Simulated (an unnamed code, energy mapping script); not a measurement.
# FeI2: energy mapping under PBE+U (4.5 eV)

How strongly do the moments of FeI2 couple under PBE+U (4.5 eV)? The plan is to run several orders and fit a Heisenberg model.

Program: the unnamed code. Level of theory: PBE with U = 4.5 eV on Fe d, ortho-atomic projectors; plane waves, U on orthogonalised atomic orbitals unless named otherwise, collinear spin, no spin–orbit coupling. Results are calculated unless marked as measured.

Most raw output is cut from this account.

The database entry behind the starting cell has ideal inner coordinates that were not refined, so it need not match the best structure at ambient conditions.

## 1. Starting point

The structure is trigonal, space group P-3m1 (No. 164). The conventional cell has a = 4.040 Å, b = 4.040 Å, c = 6.750 Å, α = 90.00°, β = 90.00°, γ = 120.00°. Nearest to Fe lie 6 I at 2.88 Å. Nearest to I lie 3 Fe at 2.88 Å. Farther neighbours and most contacts between anions are not listed.

Coordinates:

```cif
data_structure
_symmetry_space_group_name_H-M 'P 1'
_symmetry_Int_Tables_number 1
_cell_length_a 4.0400
_cell_length_b 4.0400
_cell_length_c 6.7500
_cell_angle_alpha 90.000
_cell_angle_beta 90.000
_cell_angle_gamma 120.000
_cell_volume 95.41
loop_
_atom_site_label
_atom_site_type_symbol
_atom_site_fract_x
_atom_site_fract_y
_atom_site_fract_z
_atom_site_occupancy
Fe1 Fe 0.00000 0.00000 0.00000 1
I2 I 0.33333 0.66667 0.25000 1
I3 I 0.66667 0.33333 0.75000 1
```

The U corrects the self-interaction that lets semilocal functionals spread d and f electrons too far. Its value here is typed, not computed.

## 2. Probe run

One run in the crystal's own cell, under PBE with U = 4.27 eV on Fe d, ortho-atomic projectors, shows which elements keep a moment. Transition or f elements with 0.3 μB or more enter the spin model; moments induced on other atoms do not.

Contents of input.yaml:

```yaml
crystal:
  lattice:
    - [4.04, 0.0, 0.0]
    - [-2.02, 3.498742631, 0.0]
    - [0.0, 0.0, 6.75]
  atoms:
    - { symbol: Fe, position: [0.0, 0.0, 0.0], spin: 4.0 }
    - { symbol: I, position: [0.333333333, 0.666666667, 0.25] }
    - { symbol: I, position: [0.666666667, 0.333333333, 0.75] }
magnetization:
  spin_polarized: true
kpoints:
  mp_grid: { grid: [7, 7, 4] }
hamiltonian:
  xc: pbe
  hubbard:
    sites: [{ species: Fe, l: d, u_eff: 4.27 }]
    projectors: ortho-atomic
scf:
  occupations: { method: fermi_dirac, width: 0.05 }
output:
  eigenvalues: true
```

On the command line:

```bash
$ dft run input.yaml --threads 4 --pin off --max-ram 8192MiB --backend cpu --events-out ev --progress --plain --runs-dir out
```

Run time: 1.9 min. Hardware: 4 threads of Arm Neoverse V2, shared host; peak memory 1.6 GiB; 7.2 min of CPU time.

Spin moment in the sphere by atom:

```csv
atom,spin moment in the sphere (μB)
Fe1,3.65
I2,0.08
I3,0.08
```

The run ends ferromagnetic; Fe carries the moments.

## 3. A run to fix the orbital filling

A corrected shell can settle in several orbital fillings. One parallel run, with an occupation width a fifth wider than the orders use, therefore is to supply the occupation matrices. All orders start from them.

input.yaml, the sections that differ from step 2:

```yaml
kpoints:
  mp_grid: { grid: [6, 6, 3] }
hamiltonian:
  xc: pbe
  hubbard:
    sites: [{ species: Fe, l: d, u_eff: 4.5 }]
    projectors: ortho-atomic
scf:
  occupations: { method: fermi_dirac, width: 0.06 }
# crystal, magnetization, output: as in step 2
```

Run time: 60 s. Hardware: 4 threads; peak memory 1.1 GiB.

Read from the output:

```yaml
final_state: ferromagnetic
electrons_in_the_corrected_shells: 6.332 e
largest_moment: 3.661 μB
```

## 4. Parallel start in cell A (6 atoms)

Each cell gets its own parallel run on the same mesh, so that most of the mesh error cancels in the differences.

Contents of input.yaml:

```yaml
crystal:
  lattice:
    - [-4.04, 0.0, 0.0]
    - [0.0, 6.997485262, 0.0]
    - [2.02, -3.498742631, -6.75]
  atoms:
    - { symbol: Fe, position: [0.0, 0.0, 0.0], spin: 4.0 }
    - { symbol: Fe, position: [0.5, 0.5, 0.0], spin: 4.0 }
    - { symbol: I, position: [0.875, 0.208333334, 0.75] }
    - { symbol: I, position: [0.375, 0.708333333, 0.75] }
    - { symbol: I, position: [0.125, 0.791666666, 0.25] }
    - { symbol: I, position: [0.625, 0.291666667, 0.25] }
magnetization:
  spin_polarized: true
kpoints:
  mp_grid: { grid: [5, 3, 5] }
hamiltonian:
  xc: pbe
  hubbard:
    sites:
      - { species: Fe, l: d, u_eff: 4.5 }
      - { site: 0, l: d, u_eff: 4.5, starting_ns: [{ spin: up, occupation_matrix: fe1_major }, { spin: down, occupation_matrix: fe1_minor }] }
      - { site: 1, l: d, u_eff: 4.5, starting_ns: [{ spin: up, occupation_matrix: fe1_major }, { spin: down, occupation_matrix: fe1_minor }] }
    projectors: ortho-atomic
    occupation_matrices:
      fe1_major:
        matrix:
          - [0.999, 0.0, 0.0, 0.0, 0.0]
          - [0.0, 0.998, 0.0, 0.0, 0.0]
          - [0.0, 0.0, 0.998, 0.0, 0.0]
          - [0.0, 0.0, 0.0, 0.998, 0.0]
          - [0.0, 0.0, 0.0, 0.0, 0.998]
      fe1_minor:
        matrix:
          - [0.023, -0.007, -0.004, -0.002, -0.004]
          - [-0.007, 0.188, -0.132, 0.182, -0.06]
          - [-0.004, -0.132, 0.341, -0.269, 0.182]
          - [-0.002, 0.182, -0.269, 0.569, -0.303]
          - [-0.004, -0.06, 0.182, -0.303, 0.219]
scf:
  occupations: { method: fermi_dirac, width: 0.05 }
output:
  eigenvalues: true
  write_density: true
  write_potential: true
  elf: true
  volumetric_format: npy
```

Wall time 18 s (4 threads); peak memory 1.1 GiB.

Spin moment in the sphere by atom:

```csv
atom,spin moment in the sphere (μB)
Fe1,3.66
Fe2,3.66
I3,0.08
I4,0.08
I5,0.08
I6,0.08
```

The run ends ferromagnetic.

Spin density in the ab plane at fractional z = 0.000, with atoms of Fe within 0.2 Å of it.

Values in e/Å³, 24 rows by 14 columns, each cell a mean:
```
4.8 3.0 0.8 0.2 0.0 0.0 0.0 0.0 0.0 0.0 0.0 0.1 1.0 3.4
1.3 0.9 0.4 0.1 0.0 0.0 0.0 0.0 0.0 0.0 0.0 0.1 0.6 1.4
0.2 0.1 0.1 0.0 0.0 0.0 0.0 0.0 0.0 0.0 0.0 0.1 0.2 0.3
0.0 0.0 0.0 0.0 0.0 0.0 0.0 0.0 0.0 0.0 0.0 0.0 0.1 0.1
0.0 0.0 0.0 0.0 0.0 0.0 0.0 0.0 0.0 0.0 0.0 0.0 0.0 0.0
0.0 0.0 0.0 0.0 0.0 0.0 0.0 0.0 0.0 0.0 0.0 0.0 0.0 0.0
0.0 0.0 0.0 0.0 0.0 0.0 0.0 0.0 0.0 0.0 0.0 0.0 0.0 0.0
0.0 0.0 0.0 0.0 0.0 0.0 0.0 0.0 0.0 0.0 0.0 0.0 0.0 0.0
0.0 0.0 0.0 0.0 0.0 0.1 0.1 0.1 0.2 0.1 0.0 0.0 0.0 0.0
0.0 0.0 0.0 0.0 0.1 0.3 0.6 0.9 0.7 0.3 0.1 0.0 0.0 0.0
0.0 0.0 0.0 0.1 0.3 1.0 2.6 3.4 1.9 0.5 0.1 0.0 0.0 0.0
0.0 0.0 0.0 0.0 0.3 1.3 5.6 7.7 3.4 0.8 0.1 0.0 0.0 0.0
0.0 0.0 0.0 0.0 0.2 0.8 3.9 5.3 2.8 0.9 0.2 0.0 0.0 0.0
0.0 0.0 0.0 0.0 0.1 0.5 1.3 1.1 0.7 0.4 0.1 0.0 0.0 0.0
0.0 0.0 0.0 0.0 0.1 0.2 0.3 0.2 0.1 0.1 0.0 0.0 0.0 0.0
0.0 0.0 0.0 0.0 0.0 0.0 0.1 0.0 0.0 0.0 0.0 0.0 0.0 0.0
0.0 0.0 0.0 0.0 0.0 0.0 0.0 0.0 0.0 0.0 0.0 0.0 0.0 0.0
0.0 0.0 0.0 0.0 0.0 0.0 0.0 0.0 0.0 0.0 0.0 0.0 0.0 0.0
0.0 0.0 0.0 0.0 0.0 0.0 0.0 0.0 0.0 0.0 0.0 0.0 0.0 0.0
0.0 0.0 0.0 0.0 0.0 0.0 0.0 0.0 0.0 0.0 0.0 0.0 0.0 0.0
0.2 0.2 0.1 0.0 0.0 0.0 0.0 0.0 0.0 0.0 0.0 0.0 0.1 0.1
0.8 0.7 0.2 0.1 0.0 0.0 0.0 0.0 0.0 0.0 0.0 0.1 0.3 0.5
3.8 2.2 0.4 0.1 0.0 0.0 0.0 0.0 0.0 0.0 0.1 0.2 1.2 2.7
7.5 3.8 0.6 0.1 0.0 0.0 0.0 0.0 0.0 0.0 0.1 0.2 1.6 5.1
```
Columns run along a (4.0 Å), rows up along b (7.0 Å). Atoms in or near the plane, at fractional coordinates: Fe at (0.00, 0.00), Fe at (0.50, 0.50).

ELF in the ab plane at fractional z = 0.000, with atoms of Fe within 0.2 Å of it. It is the smooth field of the valence electrons, not physical close to the nuclei.

Ten even steps from '0' (0.08) to '9' (0.87), each cell a mean:
```
87300000001257
65100111110124
22000122210001
00001122210000
11000122210000
11000011100001
21100011000012
22100000000012
22100011000012
11100244210011
00001377531000
00002599851000
00002589730000
11101245410011
22100012200012
22100000000012
22100000000012
11000011100011
10000122110001
00000122210000
10001122210011
42000111110024
86310000000047
98420000000268
```
Columns run along a (4.0 Å), rows up along b (7.0 Å). Atoms in or near the plane, at fractional coordinates: Fe at (0.00, 0.00), Fe at (0.50, 0.50).

## 5. Compensated +− start in cell A (6 atoms)

This order reverses 4 of the 6 neighbours at 4.04 Å and 2 of the 2 neighbours at 6.75 Å, counted for an average magnetic atom.

input.yaml: that of step 4 with these lines changed.

```diff
@@ -7,3 +7,3 @@
     - { symbol: Fe, position: [0.0, 0.0, 0.0], spin: 4.0 }
-    - { symbol: Fe, position: [0.5, 0.5, 0.0], spin: 4.0 }
+    - { symbol: Fe, position: [0.5, 0.5, 0.0], spin: -4.0 }
     - { symbol: I, position: [0.875, 0.208333334, 0.75] }
@@ -22,3 +22,3 @@
       - { site: 0, l: d, u_eff: 4.5, starting_ns: [{ spin: up, occupation_matrix: fe1_major }, { spin: down, occupation_matrix: fe1_minor }] }
-      - { site: 1, l: d, u_eff: 4.5, starting_ns: [{ spin: up, occupation_matrix: fe1_major }, { spin: down, occupation_matrix: fe1_minor }] }
+      - { site: 1, l: d, u_eff: 4.5, starting_ns: [{ spin: up, occupation_matrix: fe1_minor }, { spin: down, occupation_matrix: fe1_major }] }
     projectors: ortho-atomic
```

Wall time 2.3 min (4 threads); peak memory 2.5 GiB; 9.1 min of CPU time.

Spin moment in the sphere by atom:

```csv
atom,spin moment in the sphere (μB)
Fe1,3.65
Fe2,-3.65
I3,-0.02
I4,0.02
I5,-0.02
I6,0.02
```

The run ends antiferromagnetic, 1.59 meV a magnetic atom below the parallel order of its cell.

Spin density in the ab plane at fractional z = 0.000, with atoms of Fe within 0.2 Å of it.

Values in e/Å³, 24 rows by 14 columns, each cell a mean:
```
 4.9  3.0  0.7  0.2  0.0  0.0  0.0  0.0  0.0  0.0  0.0  0.1  0.9  3.3
 1.4  1.0  0.4  0.1  0.0  0.0  0.0  0.0  0.0  0.0  0.0  0.1  0.6  1.4
 0.2  0.1  0.1  0.0  0.0  0.0  0.0  0.0  0.0  0.0  0.0  0.1  0.2  0.3
 0.0  0.0  0.0  0.0  0.0  0.0  0.0  0.0  0.0  0.0  0.0  0.0  0.1  0.1
 0.0  0.0  0.0  0.0  0.0  0.0  0.0  0.0  0.0  0.0  0.0  0.0  0.0  0.0
 0.0  0.0  0.0  0.0  0.0  0.0  0.0  0.0  0.0  0.0  0.0  0.0  0.0  0.0
 0.0  0.0  0.0  0.0  0.0  0.0  0.0  0.0  0.0  0.0  0.0  0.0  0.0  0.0
 0.0  0.0  0.0  0.0  0.0  0.0  0.0  0.0  0.0  0.0  0.0  0.0  0.0  0.0
 0.0  0.0  0.0  0.0  0.0 -0.1 -0.1 -0.1 -0.2 -0.1  0.0  0.0  0.0  0.0
 0.0  0.0  0.0  0.0 -0.1 -0.3 -0.6 -0.9 -0.7 -0.3 -0.1  0.0  0.0  0.0
 0.0  0.0  0.0 -0.1 -0.3 -1.0 -2.7 -3.5 -1.9 -0.5 -0.1  0.0  0.0  0.0
 0.0  0.0  0.0  0.0 -0.2 -1.2 -5.5 -7.7 -3.3 -0.7 -0.1  0.0  0.0  0.0
 0.0  0.0  0.0  0.0 -0.1 -0.8 -3.9 -5.4 -2.9 -0.9 -0.1  0.0  0.0  0.0
 0.0  0.0  0.0  0.0 -0.1 -0.5 -1.3 -1.2 -0.8 -0.4 -0.1  0.0  0.0  0.0
 0.0  0.0  0.0  0.0 -0.1 -0.2 -0.3 -0.2 -0.2 -0.1  0.0  0.0  0.0  0.0
 0.0  0.0  0.0  0.0  0.0  0.0 -0.1  0.0  0.0  0.0  0.0  0.0  0.0  0.0
 0.0  0.0  0.0  0.0  0.0  0.0  0.0  0.0  0.0  0.0  0.0  0.0  0.0  0.0
 0.0  0.0  0.0  0.0  0.0  0.0  0.0  0.0  0.0  0.0  0.0  0.0  0.0  0.0
 0.0  0.0  0.0  0.0  0.0  0.0  0.0  0.0  0.0  0.0  0.0  0.0  0.0  0.0
 0.0  0.0  0.0  0.0  0.0  0.0  0.0  0.0  0.0  0.0  0.0  0.0  0.0  0.0
 0.2  0.2  0.1  0.0  0.0  0.0  0.0  0.0  0.0  0.0  0.0  0.0  0.1  0.1
 0.8  0.7  0.2  0.1  0.0  0.0  0.0  0.0  0.0  0.0  0.0  0.1  0.3  0.5
 3.8  2.2  0.4  0.1  0.0  0.0  0.0  0.0  0.0  0.0  0.1  0.2  1.2  2.8
 7.5  3.7  0.5  0.1  0.0  0.0  0.0  0.0  0.0  0.0  0.0  0.2  1.5  5.0
```
Columns run along a (4.0 Å), rows up along b (7.0 Å). Atoms in or near the plane, at fractional coordinates: Fe at (0.00, 0.00), Fe at (0.50, 0.50).

ELF in the ab plane at fractional z = 0.000, with atoms of Fe within 0.2 Å of it. It is the smooth field of the valence electrons, not physical close to the nuclei.

Ten even steps from '_' (0.08) to '@' (0.86), each cell a mean:
```
%%##--..____________..::++##
**==..____..........__..::==
::::______..::::::..______..
________....::::::..________
..________..::::::..________
....______........________..
::....______....________..::
::::..__________________..::
::::..______....________..::
......____..====::..____....
________..--####++--....____
________--++@@@@%%++::______
______..--++%%@@##--..______
......__..::==++==..____....
::::..______..::::______..::
::::..__________________..::
::::..__________________..::
....________......______....
..________..::::....______..
__________..::::::..________
..______....::::::..______..
==::______..........____::==
%%**--..______________..==##
@@%%++::______________::**%%
```
Columns run along a (4.0 Å), rows up along b (7.0 Å). Atoms in or near the plane, at fractional coordinates: Fe at (0.00, 0.00), Fe at (0.50, 0.50).

## 6. Order 3: parallel, cell B of 6 atoms

A new cell needs its own zero of energy.

This run holds the same structure in another cell (b 6.997 → 4.040 Å, c 7.867 → 13.500 Å, α 116.4 → 90.0°, β 104.9 → 90.0°, γ 90.0 → 120.0°).

Contents of input.yaml:

```yaml
crystal:
  lattice:
    - [4.04, 0.0, 0.0]
    - [-2.02, 3.498742631, 0.0]
    - [0.0, 0.0, 13.5]
  atoms:
    - { symbol: Fe, position: [0.0, 0.0, 0.0], spin: 4.0 }
    - { symbol: Fe, position: [0.0, 0.0, 0.5], spin: 4.0 }
    - { symbol: I, position: [0.333333333, 0.666666667, 0.125] }
    - { symbol: I, position: [0.333333333, 0.666666667, 0.625] }
    - { symbol: I, position: [0.666666667, 0.333333333, 0.375] }
    - { symbol: I, position: [0.666666667, 0.333333333, 0.875] }
magnetization:
  spin_polarized: true
kpoints:
  mp_grid: { grid: [6, 6, 2] }
hamiltonian:
  xc: pbe
  hubbard:
    sites:
      - { species: Fe, l: d, u_eff: 4.5 }
      - { site: 0, l: d, u_eff: 4.5, starting_ns: [{ spin: up, occupation_matrix: fe1_major }, { spin: down, occupation_matrix: fe1_minor }] }
      - { site: 1, l: d, u_eff: 4.5, starting_ns: [{ spin: up, occupation_matrix: fe1_major }, { spin: down, occupation_matrix: fe1_minor }] }
    projectors: ortho-atomic
    occupation_matrices:
      fe1_major:
        matrix:
          - [0.999, 0.0, 0.0, 0.0, 0.0]
          - [0.0, 0.998, 0.0, 0.0, 0.0]
          - [0.0, 0.0, 0.998, 0.0, 0.0]
          - [0.0, 0.0, 0.0, 0.998, 0.0]
          - [0.0, 0.0, 0.0, 0.0, 0.998]
      fe1_minor:
        matrix:
          - [0.023, -0.007, -0.004, -0.002, -0.004]
          - [-0.007, 0.188, -0.132, 0.182, -0.06]
          - [-0.004, -0.132, 0.341, -0.269, 0.182]
          - [-0.002, 0.182, -0.269, 0.569, -0.303]
          - [-0.004, -0.06, 0.182, -0.303, 0.219]
scf:
  occupations: { method: fermi_dirac, width: 0.05 }
output:
  eigenvalues: true
```

It took 14 s on 4 threads; peak memory 1.2 GiB; 56 s of CPU time.

The run ends ferromagnetic. For each magnetic atom its energy differs from the parallel run of the first cell by -0.61 meV, an error that one common reference would have brought in.

## 7. Run 4 (compensated +−; cell B, 6 atoms)

This order reverses 0 of the 6 neighbours at 4.04 Å and 2 of the 2 neighbours at 6.75 Å, counted for an average magnetic atom.

input.yaml: that of step 6 with these lines changed.

```diff
@@ -7,3 +7,3 @@
     - { symbol: Fe, position: [0.0, 0.0, 0.0], spin: 4.0 }
-    - { symbol: Fe, position: [0.0, 0.0, 0.5], spin: 4.0 }
+    - { symbol: Fe, position: [0.0, 0.0, 0.5], spin: -4.0 }
     - { symbol: I, position: [0.333333333, 0.666666667, 0.125] }
@@ -22,3 +22,3 @@
       - { site: 0, l: d, u_eff: 4.5, starting_ns: [{ spin: up, occupation_matrix: fe1_major }, { spin: down, occupation_matrix: fe1_minor }] }
-      - { site: 1, l: d, u_eff: 4.5, starting_ns: [{ spin: up, occupation_matrix: fe1_major }, { spin: down, occupation_matrix: fe1_minor }] }
+      - { site: 1, l: d, u_eff: 4.5, starting_ns: [{ spin: up, occupation_matrix: fe1_minor }, { spin: down, occupation_matrix: fe1_major }] }
     projectors: ortho-atomic
```

Wall time 7.8 s (4 threads); peak memory 1.1 GiB.

The run ends antiferromagnetic, 2.86 meV a magnetic atom below the parallel order of its cell.

## 8. Mapping onto a Heisenberg model

Each energy difference is a sum of couplings weighted by the pairs that the order reverses. A few near shells are fitted to the differences by least squares. Energies are those extrapolated to zero occupation width, not the free energies F.

The orders that converged (zero: parallel moments in the same cell):

```csv
order,atoms,energy (meV a magnetic atom),moments (μB),moments kept as typed,"opposed neighbours at 4.04, 6.75 Å"
parallel in cell A,6,0.00,3.66,yes,"0, 0"
compensated +− in cell A,6,-1.59,3.65,yes,"4, 2"
parallel in cell B,6,0.00,3.66,yes,"0, 0"
compensated +− in cell B,6,-2.86,3.66,yes,"0, 2"
```

Fitted to E = −Σ J e·e over ordered pairs of unit vectors (J > 0 favours parallel moments):

```csv
pair,distance (Å),neighbours,J (meV)
Fe–Fe,4.04,6,0.158
Fe–Fe,6.75,2,-0.714
```

These orders cannot tell some unfitted shells from fitted ones: the value at 4.04 Å holds J(4.04) + J(7.00) − 2 J(7.87) and the value at 6.75 Å holds J(6.75) + 6 J(7.87); other unfitted shells add to the values wholly or in part. No temperature is drawn.

Limits of this fit: the pairs at 7.00 Å are left out of the fit, though near enough to matter.

## 9. Results

* lowest order tried: compensated +− in cell B
* largest fitted value (a combination of shells), Fe–Fe at 6.75 Å: -0.714 meV

In words: Of the orders tried, FeI2 prefers the order “compensated +− in cell B” under PBE+U (4.5 eV), with 0 of 6 neighbours at 4.04 Å and 2 of 2 neighbours at 6.75 Å opposed. Orders that were not tried, spirals among them, may lie lower. The largest fitted value is -0.71 meV, at 6.75 Å. It is a combination of shells that these orders cannot split, so neither its size nor its sign can be laid on that pair alone. The orders also reverse pairs at 7.00 and 7.87 Å, which are not fitted, so the fitted values hold their part too. No fitted order reverses the pairs at 8.08 Å, so their coupling is unknown and is set to zero in the model. 2 energy differences fix 2 couplings with none to spare, so the fit tests nothing. In the fitted orders moments change by up to 0.23 % against the parallel run of the same cell, so their size stays put. The pairs at 7.00 Å are nearer than the strongest fitted shell or at most 15 % farther, and these orders do not fix their coupling, so no ordering temperature is given. With a near shell that the orders cannot separate, no temperature is given. The program narrowed the symmetry for the carried occupation matrices. Where that marks an ordered orbital filling, bonds of one length need not share one coupling; each fitted J is a mean over the bonds that the orders reverse.

[Logs and program files are shortened in this print: banners, set-up blocks, solver, clock and traceback lines can be left out without a mark of their own.]

[Logs are printed without paths, hosts, clocks, repeated set-up lines and the standing remarks that a program may print on its own settings, such as how far it seeks lower states.]

[Hosts, paths, dates, database ids (printed as entryN), source tags and the programs' standing remarks are cut or masked in the printed files.]

[Where a cell is said to come from a database of computed structures, the database is the Materials Project.]
